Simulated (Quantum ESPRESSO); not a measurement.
# Angle-resolved view of bilayer T-TiS2, part 5 of 10

Aim: the bands that angle-resolved photoemission would see on bilayer T-TiS2, and the vacuum level.

Quantum ESPRESSO 7.5; DFT, PBE, plane waves, ultrasoft GBRV pseudopotentials, scalar-relativistic.

So far. Step 2 (The crystal that the slab is cut from: self-consistent …): The run ends at a pressure of 0.41 GPa, with forces up to 0.15 eV/Å. Step 4 (Projected DOS and spectra): The DOS rests on a finite mesh, so a small value at the Fermi level is uncertain. At the Fermi level the DOS is 0.46 states/eV a cell, and on the broadened curves S 3p holds 47 % of the total there.

### Step 6. Self-consistent run

The self-consistent run comes first.

Input file scf.in:

```
&control
  calculation = 'scf'
  prefix = 'pes'
  outdir = './tmp'
  pseudo_dir = './pp'
  tprnfor = .true.
/
&system
  ibrav = 0
  nat = 6
  ntyp = 2
  ecutwfc = 40.0
  ecutrho = 200.0
  occupations = 'smearing'
  nbnd = 32
  smearing = 'fd'
  degauss = 0.00147
/
&electrons
  conv_thr = 3.6e-08
  mixing_beta = 0.3
  electron_maxstep = 120
  mixing_mode = 'local-TF'
/
ATOMIC_SPECIES
S 32.0600 s_pbe_v1.4.uspp.F.UPF
Ti 47.8670 ti_pbe_v1.4.uspp.F.UPF
CELL_PARAMETERS angstrom
 3.354603430 0.000000000 0.000000000
 -1.677301720 2.905171790 0.000000000
 0.000000000 0.000000000 23.542500000
ATOMIC_POSITIONS crystal
S 0.333333330 0.666666670 0.681897500
Ti 0.000000000 0.000000000 0.620438530
S 0.666666670 0.333333330 0.559514180
S 0.333333330 0.666666670 0.440485820
Ti 0.000000000 0.000000000 0.379561470
S 0.666666670 0.333333330 0.318102500
K_POINTS automatic
12 12 1 0 0 0
```

Launch:

```
OMP_NUM_THREADS=1 mpirun -n 4 pw.x -nk 4 -in scf.in > scf.out
```

The program printed:

```text
[banner, memory and clock lines left out]
Program PWSCF v.7.5 starts

          URL

     Message from routine setup:
     using ibrav=0 with symmetry is DISCOURAGED, use correct ibrav instead

     G-vector sticks info

     bravais-lattice index     =            0
     lattice parameter (alat)  =       6.3393  a.u.
     unit-cell volume          =    1548.3252 (a.u.)^3
     number of atoms/cell      =            6
     number of atomic types    =            2
     number of electrons       =        48.00
     number of Kohn-Sham states=           32
     kinetic-energy cutoff     =      40.0000  Ry
     charge density cutoff     =     200.0000  Ry
     scf convergence threshold =      3.6E-08
     mixing beta               =       0.3000
     number of iterations used =            8  local-TF  mixing
     Exchange-correlation=  SLA  PW   PBX  PBC
                           (   1   4   3   4   0   0   0)

     celldm(1)=   6.339282  celldm(2)=   0.000000  celldm(3)=   0.000000
     celldm(4)=   0.000000  celldm(5)=   0.000000  celldm(6)=   0.000000

     crystal axes: (cart. coord. in units of alat)
               a(1) = (   1.000000   0.000000   0.000000 )
               a(2) = (  -0.500000   0.866025   0.000000 )
               a(3) = (   0.000000   0.000000   7.017968 )

     reciprocal axes: (cart. coord. in units 2 pi/alat)
               b(1) = (  1.000000  0.577350 -0.000000 )
               b(2) = (  0.000000  1.154701  0.000000 )
               b(3) = (  0.000000 -0.000000  0.142491 )

     PseudoPot. # 1 for S  read from file:
     ./pp/s_pbe_v1.4.uspp.F.UPF
     Pseudo is Ultrasoft + core correction, Zval =  6.0
     Generated by new atomic code, or converted to UPF format
     Using radial grid of  907 points,  6 beta functions with:
                l(1) =   0
                l(2) =   0
                l(3) =   1
                l(4) =   1
                l(5) =   2
                l(6) =   2
     Q(r) pseudized with  8 coefficients,  rinner =    1.300   1.300   1.300
                                                       1.300   1.300

     PseudoPot. # 2 for Ti read from file:
     ./pp/ti_pbe_v1.4.uspp.F.UPF
     Pseudo is Ultrasoft + core correction, Zval = 12.0
     Generated by new atomic code, or converted to UPF format
     Using radial grid of  851 points,  6 beta functions with:
                l(1) =   0
                l(2) =   0
                l(3) =   1
                l(4) =   1
                l(5) =   2
                l(6) =   2
     Q(r) pseudized with  6 coefficients,  rinner =    1.000   1.000   1.000
                                                       1.000   1.000

     atomic species   valence    mass     pseudopotential
     S                 6.00    32.06000     S ( 1.00)
     Ti               12.00    47.86700     Ti( 1.00)

     12 Sym. Ops., with inversion, found

   Cartesian axes

     site n.     atom                  positions (alat units)
         1        S      tau(   1) = (  -0.0000000   0.5773503   4.7855349  )
         2        Ti     tau(   2) = (   0.0000000   0.0000000   4.3542178  )
         3        S      tau(   3) = (   0.5000000   0.2886751   3.9266527  )
         4        S      tau(   4) = (  -0.0000000   0.5773503   3.0913155  )
         5        Ti     tau(   5) = (   0.0000000   0.0000000   2.6637503  )
         6        S      tau(   6) = (   0.5000000   0.2886751   2.2324332  )

     number of k points=    19  Fermi-Dirac smearing, width (Ry)=  0.0015
                       cart. coord. in units 2pi/alat
        k(    1) = (   0.0000000   0.0000000   0.0000000), wk =   0.0138889
        k(    2) = (   0.0000000   0.0962250   0.0000000), wk =   0.0833333
        k(    3) = (   0.0000000   0.1924501   0.0000000), wk =   0.0833333
        k(    4) = (   0.0000000   0.2886751   0.0000000), wk =   0.0833333
        k(    5) = (   0.0000000   0.3849002   0.0000000), wk =   0.0833333
        k(    6) = (   0.0000000   0.4811252   0.0000000), wk =   0.0833333
        k(    7) = (   0.0000000  -0.5773503   0.0000000), wk =   0.0416667
        k(    8) = (   0.0833333   0.1443376   0.0000000), wk =   0.0833333
        k(    9) = (   0.0833333   0.2405626   0.0000000), wk =   0.1666667
        k(   10) = (   0.0833333   0.3367877   0.0000000), wk =   0.1666667
        k(   11) = (   0.0833333   0.4330127   0.0000000), wk =   0.1666667
        k(   12) = (   0.0833333   0.5292377   0.0000000), wk =   0.1666667
        k(   13) = (   0.1666667   0.2886751   0.0000000), wk =   0.0833333
        k(   14) = (   0.1666667   0.3849002   0.0000000), wk =   0.1666667
        k(   15) = (   0.1666667   0.4811252   0.0000000), wk =   0.1666667
        k(   16) = (   0.1666667   0.5773503   0.0000000), wk =   0.0833333
        k(   17) = (   0.2500000   0.4330127   0.0000000), wk =   0.0833333
        k(   18) = (   0.2500000   0.5292377   0.0000000), wk =   0.1666667
        k(   19) = (   0.3333333   0.5773503   0.0000000), wk =   0.0277778

     Dense  grid:    74019 G-vectors     FFT dimensions: (  30,  30, 216)

     Smooth grid:    52949 G-vectors     FFT dimensions: (  25,  25, 180)

     Check: negative core charge=   -0.000002

     Initial potential from superposition of free atoms

     starting charge      45.9998, renormalised to      48.0000

     negative rho (up, down):  5.977E-03 0.000E+00
     Starting wfcs are   36 randomized atomic wfcs

     per-process dynamical memory:    70.6 Mb

     Self-consistent Calculation

     iteration #  1     ecut=    40.00 Ry     beta= 0.30
     Davidson diagonalization with overlap
     ethr =  1.00E-02,  avg # of iterations =  2.2

     Threshold (ethr) on eigenvalues was too large:
     Diagonalizing with lowered threshold

     Davidson diagonalization with overlap
     ethr =  7.13E-04,  avg # of iterations =  2.0

     negative rho (up, down):  4.713E-03 0.000E+00

     total energy              =    -335.55003034 Ry
     estimated scf accuracy    <       0.44952353 Ry

     iteration #  2     ecut=    40.00 Ry     beta= 0.30
     Davidson diagonalization with overlap
     ethr =  9.37E-04,  avg # of iterations =  1.0

     negative rho (up, down):  3.161E-03 0.000E+00

     total energy              =    -335.42266454 Ry
     estimated scf accuracy    <       0.32472040 Ry

     iteration #  3     ecut=    40.00 Ry     beta= 0.30
     Davidson diagonalization with overlap
     ethr =  6.77E-04,  avg # of iterations =  2.0

     negative rho (up, down):  3.089E-03 0.000E+00

     total energy              =    -335.46407158 Ry
     estimated scf accuracy    <       0.04286866 Ry

[...]
iteration #  8     ecut=    40.00 Ry     beta= 0.30
     Davidson diagonalization with overlap
     ethr =  2.40E-05,  avg # of iterations =  3.6

     negative rho (up, down):  4.367E-03 0.000E+00

     total energy              =    -335.45937655 Ry
     estimated scf accuracy    <       0.01103712 Ry

     iteration #  9     ecut=    40.00 Ry     beta= 0.30
     Davidson diagonalization with overlap
     ethr =  2.30E-05,  avg # of iterations =  2.2

     negative rho (up, down):  4.129E-03 0.000E+00

     total energy              =    -335.46210750 Ry
     estimated scf accuracy    <       0.00417853 Ry

     iteration # 10     ecut=    40.00 Ry     beta= 0.30
     Davidson diagonalization with overlap
     ethr =  8.71E-06,  avg # of iterations =  1.2

     negative rho (up, down):  6.415E-03 0.000E+00

     total energy              =    -335.46169525 Ry
     estimated scf accuracy    <       0.00266714 Ry

     iteration # 11     ecut=    40.00 Ry     beta= 0.30
     Davidson diagonalization with overlap
     ethr =  5.56E-06,  avg # of iterations =  1.8

     negative rho (up, down):  6.044E-03 0.000E+00

     total energy              =    -335.46191461 Ry
     estimated scf accuracy    <       0.00021572 Ry

     iteration # 12     ecut=    40.00 Ry     beta= 0.30
     Davidson diagonalization with overlap
     ethr =  4.49E-07,  avg # of iterations =  3.7

     negative rho (up, down):  5.440E-03 0.000E+00

     total energy              =    -335.46195108 Ry
     estimated scf accuracy    <       0.00014094 Ry

     iteration # 13     ecut=    40.00 Ry     beta= 0.30
     Davidson diagonalization with overlap
     ethr =  2.94E-07,  avg # of iterations =  3.3

     negative rho (up, down):  5.527E-03 0.000E+00

     total energy              =    -335.46193961 Ry
     estimated scf accuracy    <       0.00013913 Ry

     iteration # 14     ecut=    40.00 Ry     beta= 0.30
     Davidson diagonalization with overlap
     ethr =  2.90E-07,  avg # of iterations =  2.4

     negative rho (up, down):  5.619E-03 0.000E+00

     total energy              =    -335.46196447 Ry
     estimated scf accuracy    <       0.00001137 Ry

     iteration # 15     ecut=    40.00 Ry     beta= 0.30
     Davidson diagonalization with overlap
     ethr =  2.37E-08,  avg # of iterations =  2.2

     negative rho (up, down):  5.626E-03 0.000E+00

     total energy              =    -335.46196474 Ry
     estimated scf accuracy    <       0.00000281 Ry

     iteration # 16     ecut=    40.00 Ry     beta= 0.30
     Davidson diagonalization with overlap
     ethr =  5.86E-09,  avg # of iterations =  2.3

     negative rho (up, down):  5.628E-03 0.000E+00

     total energy              =    -335.46196525 Ry
     estimated scf accuracy    <       0.00000016 Ry

     iteration # 17     ecut=    40.00 Ry     beta= 0.30
     Davidson diagonalization with overlap
     ethr =  3.43E-10,  avg # of iterations =  3.9

     negative rho (up, down):  5.632E-03 0.000E+00

     total energy              =    -335.46196529 Ry
     estimated scf accuracy    <       0.00000011 Ry

     iteration # 18     ecut=    40.00 Ry     beta= 0.30
     Davidson diagonalization with overlap
     ethr =  2.31E-10,  avg # of iterations =  2.1

     negative rho (up, down):  5.634E-03 0.000E+00

     End of self-consistent calculation

          k = 0.0000 0.0000 0.0000 (  6605 PWs)   bands (ev):

   -56.5479 -56.5479 -32.7857 -32.7856 -32.7300 -32.7300 -32.7300 -32.7300
   -12.8118 -12.5727 -11.6127 -11.3135  -4.1876  -3.3557  -1.6705  -1.6705
    -1.6451  -1.6451  -1.0276   0.1713   1.0802   1.0802   1.1755   1.1755
     1.5413   1.5413   1.5507   1.5507   1.9702   2.3870   4.6275   4.6278

          k = 0.0000 0.0962 0.0000 (  6639 PWs)   bands (ev):

   -56.5469 -56.5469 -32.7836 -32.7835 -32.7404 -32.7404 -32.7324 -32.7324
   -12.7262 -12.4880 -11.5759 -11.2872  -4.0914  -3.2718  -2.0388  -1.8753
    -1.6464  -1.6142  -0.6764   0.2390   0.3779   0.4427   0.6639   0.7563
     1.6956   1.7120   1.9344   1.9582   2.1677   2.5721   4.3628   4.4941

          k = 0.0000 0.1925 0.0000 (  6657 PWs)   bands (ev):

   -56.5442 -56.5442 -32.7781 -32.7780 -32.7685 -32.7685 -32.7388 -32.7388
   -12.4808 -12.2463 -11.4721 -11.2145  -3.8250  -3.0571  -2.5659  -2.2706
    -1.5945  -1.5449  -0.8659  -0.7158  -0.3196   0.1627   0.2675   0.3631
     1.5813   1.6485   2.3569   2.3924   2.4709   2.8215   4.0020   4.1476

          k = 0.0000 0.2887 0.0000 (  6641 PWs)   bands (ev):

   -56.5404 -56.5404 -32.8071 -32.8071 -32.7700 -32.7699 -32.7475 -32.7475
   -12.1129 -11.8876 -11.3198 -11.1126  -3.5265  -2.9754  -2.8989  -2.5165
    -2.0183  -1.8145  -1.5740  -1.5011  -0.3627  -0.1889  -0.0696   0.1267
     1.3564   1.4634   2.5767   2.6310   2.6898   2.9684   3.9471   4.3528

          k = 0.0000 0.3849 0.0000 (  6633 PWs)   bands (ev):

[...]
k = 0.0000 0.4811 0.0000 (  6609 PWs)   bands (ev):

[...]
k = 0.0000-0.5774 0.0000 (  6610 PWs)   bands (ev):

[...]
k = 0.0833 0.1443 0.0000 (  6651 PWs)   bands (ev):

[...]
k = 0.0833 0.2406 0.0000 (  6654 PWs)   bands (ev):

[...]
k = 0.0833 0.3368 0.0000 (  6623 PWs)   bands (ev):

[...]
k = 0.0833 0.4330 0.0000 (  6616 PWs)   bands (ev):

[...]
k = 0.0833 0.5292 0.0000 (  6607 PWs)   bands (ev):

[...]
k = 0.1667 0.2887 0.0000 (  6617 PWs)   bands (ev):

[...]
k = 0.1667 0.3849 0.0000 (  6608 PWs)   bands (ev):

[...]
k = 0.1667 0.4811 0.0000 (  6586 PWs)   bands (ev):

[...]
k = 0.1667 0.5774 0.0000 (  6578 PWs)   bands (ev):

[...]
k = 0.2500 0.4330 0.0000 (  6594 PWs)   bands (ev):

[...]
k = 0.2500 0.5292 0.0000 (  6577 PWs)   bands (ev):

   -56.5315 -56.5315 -32.8547 -32.8547 -32.8104 -32.8104 -32.7517 -32.7516
   -11.0313 -10.9319 -10.8414 -10.8359  -3.6943  -3.6915  -3.3450  -3.1671
    -2.5995  -2.4764  -1.9087  -1.7802  -1.6716  -1.4061  -1.2637  -1.1468
     2.1080   2.2165   2.5869   2.7698   2.7907   2.8523   3.9864   4.2174

          k = 0.3333 0.5774 0.0000 (  6576 PWs)   bands (ev):

   -56.5310 -56.5310 -32.8360 -32.8360 -32.8354 -32.8354 -32.7507 -32.7506
   -10.9303 -10.9303 -10.8008 -10.8008  -3.4148  -3.4148  -3.2626  -3.1717
    -3.1717  -2.9863  -1.9077  -1.5788  -1.5788  -1.5652  -1.3566  -1.3566
     2.3253   2.3325   2.6117   2.6117   2.8031   2.8031   4.2087   4.2088

     the Fermi energy is     0.9895 ev

!    total energy              =    -335.46196528 Ry
     estimated scf accuracy    <       0.00000002 Ry
     smearing contrib. (-TS)   =      -0.00010230 Ry
     internal energy E=F+TS    =    -335.46186297 Ry

     The total energy is F=E-TS. E is the sum of the following terms:
     one-electron contribution =   -2014.18820418 Ry
     hartree contribution      =    1011.22115017 Ry
     xc contribution           =     -69.88224452 Ry
     ewald contribution        =     737.38743557 Ry

     convergence has been achieved in  18 iterations

     negative rho (up, down):  5.634E-03 0.000E+00

     Forces acting on atoms (cartesian axes, Ry/au):

     atom    1 type  1   force =    -0.00000000   -0.00000000    0.00100667
     atom    2 type  2   force =     0.00000000    0.00000000    0.00326797
     atom    3 type  1   force =     0.00000000    0.00000000    0.00215099
     atom    4 type  1   force =    -0.00000000    0.00000000   -0.00215099
     atom    5 type  2   force =    -0.00000000   -0.00000000   -0.00326797
     atom    6 type  1   force =     0.00000000   -0.00000000   -0.00100667

     Total force =     0.005713     Total SCF correction =     0.000483

     XML data file, charge density, pseudopotentials, collected wavefunctions

                                        0.00s GPU  (     343 calls)
```

The job ended after 47 s (4 MPI ranks of Intel Xeon Platinum 8259CL at 2.50GHz (Skylake/Cascade Lake), shared host; 3.1 min of CPU time).

Numbers from this step:

```
free energy  : -4564.1926 eV
Fermi energy : 0.9895 eV
```

### Step 7. Planar potential and vacuum level

pp.x writes the bare plus Hartree potential and average.x takes its planar mean, whose flat part in the vacuum is the vacuum level.

Input file pp.in:

```
&inputpp
  prefix = 'pes'
  outdir = './tmp'
  filplot = 'v.dat'
  plot_num = 11
/
```

Input file average.in:

```
1
v.dat
1.0
400
3
3.779
```

Launch:

```
OMP_NUM_THREADS=1 pp.x -in pp.in > pp.out
OMP_NUM_THREADS=1 average.x < average.in > average.out
```

The program printed:

```text
[banner, memory and clock lines left out]
Program POST-PROC v.7.5 starts

          URL

     ./tmp/pes.save/

     IMPORTANT: XC functional enforced from input :
     Exchange-correlation= PBE
                           (   1   4   3   4   0   0   0)
     Any further DFT definition will be discarded
     Please, verify this is what you really want

     G-vector sticks info

     Check: negative core charge=   -0.000002

     negative rho (up, down):  5.634E-03 0.000E+00

     Calling punch_plot, plot_num =  11
     Writing data to file  v.dat
     Message from routine chdens:
     namelist plot not found or invalid, exiting
```

Wall time 3.7 s (1 MPI rank).

Numbers from this step:

| Quantity | Value |
| --- | --- |
| work function, upper face | 5.808 eV |
| work function, lower face | 5.808 eV |

The planar mean, electrostatic potential oscillates, so the rows of the table below give means over windows of 1 Å about each position, cut where the curve ends. Its maxima inside the range that stand out by 2 % of the span (Å: eV): 8.2: -5.53, 9.7: -5.78, 11.8: 4.65, 13.8: -5.78, 15.4: -5.53. Its minima: 7.5: -11.6, 8.9: -15.0, 10.4: -11.7, 13.2: -11.7, 14.6: -15.0, 16.0: -11.6.

From the Fermi level. The planar mean, electrostatic potential by z; means over each step:

```tsv
z (Å)	planar mean, electrostatic potential (eV)
0	5.81
1	5.81
2	5.81
3	5.81
4	5.81
5	5.78
6	5.20
7	-3.75
8	-8.21
9	-12.3
10	-8.82
11	-1.76
12	3.67
13	-8.07
14	-8.87
15	-10.2
16	-9.23
17	2.48
18	5.67
19	5.80
20	5.81
21	5.81
22	5.81
23	5.81
```

(Part 5 of 10 ends here.)

[Logs are printed without paths, hosts, clocks, repeated set-up lines and the standing remarks that a program may print on its own settings, such as how far it seeks lower states.]

[Hosts, paths, dates, database ids (printed as entryN), source tags and the programs' standing remarks are cut or masked in the printed files.]

[Maps of the electrostatic potential energy from the unnamed code leave out the sawtooth potential of an applied field or a dipole correction, so their vacuum need not be flat; work functions include it.]
